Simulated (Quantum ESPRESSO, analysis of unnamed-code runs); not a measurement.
**Vibrations at H_i in ZnS (F-43m) from displaced atoms (Quantum ESPRESSO)**

Aim: the highest vibrational modes at H_i in ZnS (F-43m), charge +1, from forces under small displacements. Model: a cell of 54 host atoms with 1 H put in.

Main program and level: Quantum ESPRESSO 7.5; Quantum ESPRESSO plane-wave DFT, PBE, GBRV 1.5 PBE potentials; relaxation and finite-displacement force constants of a defect supercell.

## 1. The starting structure

The cell holds 55 atoms: 27 Zn, 27 S and 1 H. Cell: a = 11.539 Å, b = 11.539 Å, c = 11.539 Å, α = 60.0°, β = 60.0°, γ = 60.0°. It derives from ZnS. Nearest the centre at fractional (0.292, 0.625, 0.625): H55 at 0.03 Å, S10 at 1.18 Å, Zn35 at 1.19 Å, Zn17 at 2.93 Å, S16 at 2.95 Å, Zn29 at 2.96 Å, S28 at 2.97 Å, Zn33 at 2.97 Å. The cell carries charge +1.

The host's cell was relaxed beforehand at this level; the supercell's shortest repeat is 11.5 Å, and it is sampled at the zone centre.

## 2. Relaxation

Harmonic modes want a structure without forces; the start is slightly displaced and has no symmetry.

The input, pw.in:

```
&CONTROL
  calculation = 'relax'
  prefix = 'pwscf'
  outdir = './tmp'
  pseudo_dir = './pseudo'
  tprnfor = .true.
  disk_io = 'low'
  nstep = 90
  forc_conv_thr = 0.00047
  etot_conv_thr = 0.0001
/
&SYSTEM
  ibrav = 0
  A = 11.53883227
  nat = 55
  ntyp = 3
  ecutwfc = 45
  ecutrho = 360
  nbnd = 359
  occupations = 'smearing'
  smearing = 'fd'
  degauss = 0.00073499
  tot_charge = 1
  nosym = .true.
/
&ELECTRONS
  conv_thr = 6d-08
  electron_maxstep = 100
  mixing_beta = 0.5
/
&IONS
  ion_dynamics = 'bfgs'
/
ATOMIC_SPECIES
Zn    65.3800 zn_pbe_v1.uspp.F.UPF
S     32.0600 s_pbe_v1.4.uspp.F.UPF
H      1.0080 h_pbe_v1.4.uspp.F.UPF
CELL_PARAMETERS alat
   0.0000000000    0.7071067810    0.7071067810
   0.7071067810    0.0000000000    0.7071067810
   0.7071067810    0.7071067810    0.0000000000
ATOMIC_POSITIONS alat
Zn     0.0000015991    0.0003883567   -0.0003563678
S      0.3523956583    0.3529623375    0.3522642914
Zn     0.2357804445    0.2374444842   -0.0006398479
S      0.5884490594    0.5898924250    0.3540173287
Zn     0.4715415548    0.4701949511   -0.0000380261
S      0.8258617763    0.8232104884    0.3529585091
Zn     0.2332307502   -0.0016763452    0.2333080817
S      0.5889500422    0.3519057630    0.5896082832
Zn     0.4716082905    0.2354592579    0.2324305778
S      0.8242576329    0.5891926016    0.5894029478
Zn     0.7051176684    0.4707834614    0.2344302264
S      1.0596087169    0.8263370351    0.5882058895
Zn     0.4713622438    0.0011496699    0.4706458645
S      0.8248127033    0.3536969893    0.8250408248
Zn     0.7055142596    0.2358012395    0.4731709344
S      1.0586489480    0.5903728124    0.8251130664
Zn     0.9419751566    0.4740049786    0.4723954265
S      1.2948034064    0.8250547792    0.8257075835
Zn    -0.0002454089    0.2365900152    0.2356157906
S      0.3544207845    0.5911256701    0.5883773181
Zn     0.2359663320    0.4708022402    0.2358677040
S      0.5877123475    0.8242048433    0.5890006043
Zn     0.4725728762    0.7085955218    0.2339817295
S      0.8239249093    1.0615011189    0.5866655883
Zn     0.2351001589    0.2355757914    0.4730385876
S      0.5901518471    0.5888302871    0.8244787779
Zn     0.4710792771    0.4733850453    0.4708481061
S      0.8245631393    0.8254162622    0.8248009146
Zn     0.7068503197    0.7056585402    0.4713895432
S      1.0600835344    1.0621760889    0.8258068989
Zn     0.4713731350    0.2365711277    0.7066649648
S      0.8263256315    0.5892486316    1.0614185442
Zn     0.7054286737    0.4718551903    0.7049121862
S      1.0580143289    0.8245621039    1.0594903032
Zn     0.9430223031    0.7100248709    0.7060255756
S      1.2955513312    1.0609271881    1.0613010682
Zn    -0.0002293205    0.4711368198    0.4723176932
S      0.3542292487    0.8236141758    0.8248549788
Zn     0.2357481318    0.7057359950    0.4717423006
S      0.5881403432    1.0619238176    0.8252084728
Zn     0.4715206154    0.9420407292    0.4712503329
S      0.8223609244    1.2948916494    0.8254295878
Zn     0.2329352121    0.4725050764    0.7048369285
S      0.5902393793    0.8238588003    1.0616728274
Zn     0.4715747518    0.7051089598    0.7087306222
S      0.8268320703    1.0605746279    1.0603040918
Zn     0.7068989606    0.9415413840    0.7085348979
S      1.0599544347    1.2962958864    1.0596289193
Zn     0.4705906518    0.4697435313    0.9444431789
S      0.8247576038    0.8262135689    1.2963797533
Zn     0.7062040854    0.7066821038    0.9420807644
S      1.0606705180    1.0601723403    1.2959725461
Zn     0.9410169518    0.9417601753    0.9449592471
S      1.2954898567    1.2949921539    1.2968009420
H      0.8857128713    0.6462912808    0.6479103819
K_POINTS gamma
```

The run is started by

```
$ OMP_NUM_THREADS=1 mpirun -n 4 pw.x -in pw.in > pw.out
```

What it wrote:

```text
[shortened: banners, details of potentials and solvers, and blank lines are left out]
     gamma-point specific algorithms are used
     one sub-group per band group will be used
     scalapack distributed-memory algorithm (size of sub-group:  2*  2 procs)
     bravais-lattice index     =            0
     lattice parameter (alat)  =      21.8052  a.u.
     unit-cell volume          =    7331.0669 (a.u.)^3
     number of atoms/cell      =           55
     number of atomic types    =            3
     number of electrons       =       702.00
     number of Kohn-Sham states=          359
     kinetic-energy cutoff     =      45.0000  Ry
     charge density cutoff     =     360.0000  Ry
     scf convergence threshold =      6.0E-08
     mixing beta               =       0.5000
     number of iterations used =            8  plain     mixing
     energy convergence thresh.=      1.0E-04
     force convergence thresh. =      4.7E-04
     Exchange-correlation=  SLA  PW   PBX  PBC
                           (   1   4   3   4   0   0   0)
     nstep                     =           90
     crystal axes: (cart. coord. in units of alat)
               a(1) = (   0.000000   0.707107   0.707107 )
               a(2) = (   0.707107   0.000000   0.707107 )
               a(3) = (   0.707107   0.707107   0.000000 )
     PseudoPot. # 1 for Zn read from file:
     zn_pbe_v1.uspp.F.UPF
     Pseudo is Ultrasoft, Zval = 20.0
[...]
PseudoPot. # 2 for S  read from file:
     s_pbe_v1.4.uspp.F.UPF
     Pseudo is Ultrasoft + core correction, Zval =  6.0
[...]
PseudoPot. # 3 for H  read from file:
     h_pbe_v1.4.uspp.F.UPF
     Pseudo is Ultrasoft, Zval =  1.0
     atomic species   valence    mass     pseudopotential
     Zn               20.00    65.38000     Zn( 1.00)
     S                 6.00    32.06000     S ( 1.00)
     H                 1.00     1.00800     H ( 1.00)
     No symmetry found
     site n.     atom                  positions (alat units)
         1        Zn     tau(   1) = (   0.0000016   0.0003884  -0.0003564  )
         2        S      tau(   2) = (   0.3523957   0.3529623   0.3522643  )
         3        Zn     tau(   3) = (   0.2357804   0.2374445  -0.0006398  )
         4        S      tau(   4) = (   0.5884491   0.5898924   0.3540173  )
[...]
number of k points=     1  Fermi-Dirac smearing, width (Ry)=  0.0007
                       cart. coord. in units 2pi/alat
        k(    1) = (   0.0000000   0.0000000   0.0000000), wk =   2.0000000
     Dense  grid:   422547 G-vectors     FFT dimensions: ( 135, 135, 135)
     Smooth grid:   149523 G-vectors     FFT dimensions: (  96,  96,  96)
     starting charge     702.9952, renormalised to     702.0000
     Self-consistent Calculation
     iteration #  1     ecut=    45.00 Ry     beta= 0.50
     total energy              =  -13116.05787268 Ry
     estimated scf accuracy    <       2.78421691 Ry
     iteration #  2     ecut=    45.00 Ry     beta= 0.50
     total energy              =  -13116.67114701 Ry
     estimated scf accuracy    <       0.36343952 Ry
     iteration #  3     ecut=    45.00 Ry     beta= 0.50
     total energy              =  -13116.74174984 Ry
     estimated scf accuracy    <       0.06009891 Ry
[...]
[... 151 further cycles ...]
[...]
estimated scf accuracy    <       0.00000015 Ry
     iteration #  4     ecut=    45.00 Ry     beta= 0.50
     total energy              =  -13117.04833521 Ry
     estimated scf accuracy    <       0.00000002 Ry
     iteration #  5     ecut=    45.00 Ry     beta= 0.50
     total energy              =  -13117.04833522 Ry
     estimated scf accuracy    <          2.3E-09 Ry
     iteration #  6     ecut=    45.00 Ry     beta= 0.50
     End of self-consistent calculation
          k = 0.0000 0.0000 0.0000 ( 18731 PWs)   bands (ev):
  -119.0066-118.4601-118.4561-118.4558-118.3386-118.3382-118.3377-118.3345
  -118.3339-118.3334-118.3334-118.3331-118.3327-118.2791-118.2789-118.2786
  -118.2751-118.2750-118.2745-118.2676-118.2674-118.2673-118.2563-118.2454
  -118.2444-118.2442-118.2439 -73.2754 -73.1211 -73.1208 -72.6560 -72.6524
   -72.6523 -72.6166 -72.6162 -72.6128 -72.6126 -72.6115 -72.6109 -72.5193
   -72.5191 -72.5186 -72.5118 -72.5113 -72.5110 -72.5108 -72.5107 -72.5102
   -72.5029 -72.5027 -72.5026 -72.5022 -72.5016 -72.5016 -72.5012 -72.5010
   -72.5007 -72.5004 -72.5004 -72.5001 -72.5001 -72.4997 -72.4996 -72.4995
[...]
the Fermi energy is     8.0471 ev
!    total energy              =  -13117.04833522 Ry
     estimated scf accuracy    <          2.6E-10 Ry
     smearing contrib. (-TS)   =       0.00000000 Ry
     internal energy E=F+TS    =  -13117.04833522 Ry
     The total energy is F=E-TS. E is the sum of the following terms:
     one-electron contribution =  -12379.89859686 Ry
     hartree contribution      =    6371.64370322 Ry
     xc contribution           =   -1369.13718727 Ry
     ewald contribution        =   -5739.65625431 Ry
     convergence has been achieved in   6 iterations
     Forces acting on atoms (cartesian axes, Ry/au):
     atom    1 type  1   force =     0.00000933    0.00001020    0.00011153
     atom    2 type  2   force =     0.00007438   -0.00008085   -0.00003974
     atom    3 type  1   force =    -0.00005881   -0.00011823   -0.00004343
     atom    4 type  2   force =    -0.00029569    0.00018903   -0.00038209
[...]
Total force =     0.001836     Total SCF correction =     0.000070
     Energy error            =      7.4E-06 Ry
     Gradient error          =      4.8E-04 Ry/Bohr
     number of scf cycles    =  23
     number of bfgs steps    =  22
     energy             old  =  -13117.0483278384 Ry
     energy             new  =  -13117.0483352171 Ry
     CASE: energy            _new < energy            _old
     new trust radius        =       0.0029790292 bohr
     new conv_thr            =       0.0000000006 Ry
ATOMIC_POSITIONS (alat)
Zn               0.0006258194        0.0007875607        0.0005049357
S                0.3521681096        0.3530545808        0.3524194971
Zn               0.2352877365        0.2348864353       -0.0001275927
S                0.5870077740        0.5871082379        0.3516248461
[...]
Self-consistent Calculation
     iteration #  1     ecut=    45.00 Ry     beta= 0.50
     total energy              =  -13117.04834151 Ry
     estimated scf accuracy    <       0.00000294 Ry
     iteration #  2     ecut=    45.00 Ry     beta= 0.50
     total energy              =  -13117.04834197 Ry
     estimated scf accuracy    <       0.00000058 Ry
     iteration #  3     ecut=    45.00 Ry     beta= 0.50
     total energy              =  -13117.04834207 Ry
     estimated scf accuracy    <       0.00000013 Ry
     iteration #  4     ecut=    45.00 Ry     beta= 0.50
     total energy              =  -13117.04834209 Ry
     estimated scf accuracy    <       0.00000002 Ry
     iteration #  5     ecut=    45.00 Ry     beta= 0.50
     total energy              =  -13117.04834209 Ry
     estimated scf accuracy    <          1.9E-09 Ry
     iteration #  6     ecut=    45.00 Ry     beta= 0.50
     End of self-consistent calculation
          k = 0.0000 0.0000 0.0000 ( 18731 PWs)   bands (ev):
  -119.0055-118.4593-118.4556-118.4552-118.3387-118.3387-118.3382-118.3340
  -118.3335-118.3334-118.3333-118.3329-118.3324-118.2800-118.2799-118.2796
  -118.2750-118.2750-118.2746-118.2674-118.2674-118.2672-118.2566-118.2459
  -118.2449-118.2445-118.2443 -73.2741 -73.1199 -73.1197 -72.6552 -72.6520
   -72.6517 -72.6158 -72.6154 -72.6123 -72.6120 -72.6111 -72.6104 -72.5199
   -72.5194 -72.5192 -72.5113 -72.5109 -72.5108 -72.5107 -72.5105 -72.5099
   -72.5031 -72.5030 -72.5028 -72.5026 -72.5020 -72.5017 -72.5011 -72.5005
   -72.5004 -72.5003 -72.5002 -72.4999 -72.4996 -72.4996 -72.4995 -72.4994
[...]
the Fermi energy is     8.0464 ev
!    total energy              =  -13117.04834209 Ry
     estimated scf accuracy    <          2.1E-10 Ry
     smearing contrib. (-TS)   =       0.00000000 Ry
     internal energy E=F+TS    =  -13117.04834209 Ry
     The total energy is F=E-TS. E is the sum of the following terms:
     one-electron contribution =  -12380.07981650 Ry
     hartree contribution      =    6371.73351804 Ry
     xc contribution           =   -1369.13732610 Ry
     ewald contribution        =   -5739.56471753 Ry
     convergence has been achieved in   6 iterations
     Forces acting on atoms (cartesian axes, Ry/au):
     atom    1 type  1   force =    -0.00008350    0.00003615    0.00011031
     atom    2 type  2   force =     0.00008501   -0.00002774    0.00000795
     atom    3 type  1   force =    -0.00009382    0.00000279   -0.00007806
     atom    4 type  2   force =    -0.00013885    0.00004401   -0.00018048
[...]
Total force =     0.001539     Total SCF correction =     0.000054
     Energy error            =      6.9E-06 Ry
     Gradient error          =      3.9E-04 Ry/Bohr
     bfgs converged in  24 scf cycles and  23 bfgs steps
     (criteria: energy <  1.0E-04 Ry, force <  4.7E-04 Ry/Bohr)
     End of BFGS Geometry Optimization
     Final energy             =  -13117.0483420881 Ry
Begin final coordinates
ATOMIC_POSITIONS (alat)
Zn               0.0006258194        0.0007875607        0.0005049357
S                0.3521681096        0.3530545808        0.3524194971
Zn               0.2352877365        0.2348864353       -0.0001275927
S                0.5870077740        0.5871082379        0.3516248461
[...]
End final coordinates
   JOB DONE.
```

Elapsed: 30 min, on 4 MPI ranks of Arm Neoverse V2, shared host; peak memory 2.5 GiB; 2 h of CPU time.

The steps of the relaxation (22 of 24):

```
step  energy less that of the first step (eV)
   0                                   0.0000
   1                                  -2.9892
   2                                  -3.4829
   3                                  -3.8040
   4                                  -3.9913
   5                                  -4.0345
   7                                  -4.0582
   8                                  -4.0618
   9                                  -4.0634
  10                                  -4.0646
  11                                  -4.0660
  12                                  -4.0672
  13                                  -4.0681
  14                                  -4.0688
  15                                  -4.0695
  16                                  -4.0700
  18                                  -4.0705
  19                                  -4.0707
  20                                  -4.0709
  21                                  -4.0710
  22                                  -4.0711
  23                                  -4.0712
```

The atoms that moved most (Å):

```
atom      dx      dy      dz  length
Zn35   0.409   0.392   0.428   0.709
 S10  -0.229  -0.243  -0.239   0.410
 H55  -0.144  -0.150  -0.129   0.245
Zn17   0.080  -0.148  -0.128   0.212
Zn33  -0.096  -0.119   0.101   0.183
Zn29  -0.105   0.095  -0.106   0.177
 S46  -0.059  -0.026  -0.026   0.069
Zn47  -0.005   0.047  -0.046   0.066
```

From the first step to the last the energy fell by 4.071 eV, and the largest move was 0.71 Å (Zn35).

## 3. Displaced atoms

Forces at +u and −u give one row of force constants by a central difference; the threshold is tighter, since small differences of forces are read.

6 atoms, the light atom and those nearest to it (S10, Zn17, Zn29, Zn33, Zn35 and H55) are moved by ±0.015 Å along x, y and z, one at a time: 36 runs. The first:

The input, pw.in:

```
&CONTROL
  calculation = 'scf'
  prefix = 'pwscf'
  outdir = './tmp'
  pseudo_dir = './pseudo'
  tprnfor = .true.
  disk_io = 'low'
/
&SYSTEM
  ibrav = 0
  A = 11.53883227
  nat = 55
  ntyp = 3
  ecutwfc = 45
  ecutrho = 360
  nbnd = 359
  occupations = 'smearing'
  smearing = 'fd'
  degauss = 0.00073499
  tot_charge = 1
  nosym = .true.
/
&ELECTRONS
  conv_thr = 1d-09
  electron_maxstep = 100
  mixing_beta = 0.5
  startingpot = 'file'
  startingwfc = 'file'
/
ATOMIC_SPECIES
Zn    65.3800 zn_pbe_v1.uspp.F.UPF
S     32.0600 s_pbe_v1.4.uspp.F.UPF
H      1.0080 h_pbe_v1.4.uspp.F.UPF
CELL_PARAMETERS alat
   0.0000000000    0.7071067810    0.7071067810
   0.7071067810    0.0000000000    0.7071067810
   0.7071067810    0.7071067810    0.0000000000
ATOMIC_POSITIONS alat
Zn     0.0006258194    0.0007875607    0.0005049357
S      0.3521681096    0.3530545808    0.3524194971
[... 7 atom lines left out ...]
S      0.8056970855    0.5681750627    0.5687190606
[... 1 atom line left out ...]
S      1.0626727642    0.8277984203    0.5875442534
[... 3 atom lines left out ...]
S      1.0626607534    0.5883373074    0.8272181638
[... 11 atom lines left out ...]
S      0.8228717479    0.8277071370    0.8273614097
[... 6 atom lines left out ...]
Zn     0.9784297871    0.7439658822    0.7431014205
[... 19 atom lines left out ...]
H      0.8732449982    0.6333047796    0.6366976375
K_POINTS gamma
```

What it wrote:

```text
[shortened: banners, details of potentials and solvers, and blank lines are left out]
[banner, memory and clock lines left out]
     gamma-point specific algorithms are used
     one sub-group per band group will be used
     bravais-lattice index     =            0
     lattice parameter (alat)  =      21.8052  a.u.
     unit-cell volume          =    7331.0669 (a.u.)^3
     number of atoms/cell      =           55
     number of atomic types    =            3
     number of electrons       =       702.00
     number of Kohn-Sham states=          359
     kinetic-energy cutoff     =      45.0000  Ry
     charge density cutoff     =     360.0000  Ry
     scf convergence threshold =      1.0E-09
     mixing beta               =       0.5000
     number of iterations used =            8  plain     mixing
     Exchange-correlation=  SLA  PW   PBX  PBC
                           (   1   4   3   4   0   0   0)
     crystal axes: (cart. coord. in units of alat)
[...]
Smooth grid:   149523 G-vectors     FFT dimensions: (  96,  96,  96)
     The initial density is read from file :
     ./tmp/pwscf.save/charge-density
     Self-consistent Calculation
     iteration #  1     ecut=    45.00 Ry     beta= 0.50
     total energy              =  -13117.04493352 Ry
     estimated scf accuracy    <       0.01057585 Ry
     iteration #  2     ecut=    45.00 Ry     beta= 0.50
[...]
total energy              =  -13117.04821647 Ry
     estimated scf accuracy    <          4.0E-09 Ry
     iteration #  9     ecut=    45.00 Ry     beta= 0.50
[...]
k = 0.0000 0.0000 0.0000 ( 18731 PWs)   bands (ev):
[...]
the Fermi energy is     8.0444 ev
!    total energy              =  -13117.04821647 Ry
     estimated scf accuracy    <          7.2E-10 Ry
[...]
convergence has been achieved in   9 iterations
     Forces acting on atoms (cartesian axes, Ry/au):
     atom    1 type  1   force =    -0.00008907    0.00003293    0.00010202
[...]
Total force =     0.013841     Total SCF correction =     0.000134
```

It took 82 s on 4 MPI ranks; peak memory 2.3 GiB.

Force on H55 when it is itself moved (eV/Å):

| move | Fx | Fy | Fz |
| --- | --- | --- | --- |
| −x | 0.1365 | 0.1311 | 0.1291 |
| +x | -0.1368 | -0.1139 | -0.1251 |
| −y | 0.1241 | 0.1306 | 0.1227 |
| +y | -0.1209 | -0.1184 | -0.1196 |
| −z | 0.1290 | 0.1296 | 0.1334 |
| +z | -0.1252 | -0.1127 | -0.1340 |

The 36 runs took 54 min together.

## 4. The modes

The force constants among the moved atoms are symmetrised, corrected on the diagonal by the sum over all atoms, weighted by the masses and diagonalised.

Frequencies (cm⁻¹): 97, 98, 101, 152, 171, 172, 172, 179, 179, 187, 201, 204, 205, 231, 235, 403, 405, 2649.

The highest, neighbours within 1.3 cm⁻¹ together:

```
mode (cm⁻¹)  modes   mostly on  share
       2649      1         H55   0.97
        405      1         H55   0.84
        403      1         H55   0.82
        235      1         S10   0.68
        231      1         S10   0.65
        204      2        Zn35   0.60
        201      1        Zn35   0.57
        187      1  3 Zn atoms   1.00
```

With one mass changed (modes that lie mostly on that atom and can be followed):

| atom | new mass (u) | mode (cm⁻¹) | with the new mass (cm⁻¹) | old over new |
| --- | --- | --- | --- | --- |
| H55 | 2.014 | 2649 | 1901 | 1.394 |
| H55 | 2.014 | 405 | 316 | 1.283 |
| H55 | 2.014 | 403 | 317 | 1.271 |

## 5. Summary of results

| Item | Value |
| --- | --- |
| atoms displaced | 6 |
| highest modes | 2649, 405, 403, 235 cm⁻¹ |
| highest mode lies on | H55, share 0.97 |

**Reading.** The highest mode lies at 2649 cm⁻¹, with a share of 0.97 on H55. In the relaxed cell the nearest neighbours of H55 are S10 at 1.35 Å, Zn35 at 2.15 Å and Zn17 at 2.97 Å. A mass of 2.01 u on H55 moves the 2649 cm⁻¹ mode to 1901 cm⁻¹, a ratio of 1.394 against 1.414 for the atom alone on a fixed wall. The host's spectrum isn't part of this session; modes inside it are discrete here only because the other atoms are held. The runs told in this session's steps took 83 min of wall time together, on 4 MPI ranks. Limits: harmonic modes at zero temperature, one cell at the zone centre, and PBE's own bond lengths, which move frequencies by a few per cent; hydrogen in a bridge or a short hydrogen bond is strongly anharmonic, and modes on the outer displaced atoms depend on the cut.

[Logs are printed without paths, hosts, clocks, repeated set-up lines and the standing remarks that a program may print on its own settings, such as how far it seeks lower states.]

[Hosts, paths, dates, database ids (printed as entryN), source tags and the programs' standing remarks are cut or masked in the printed files.]
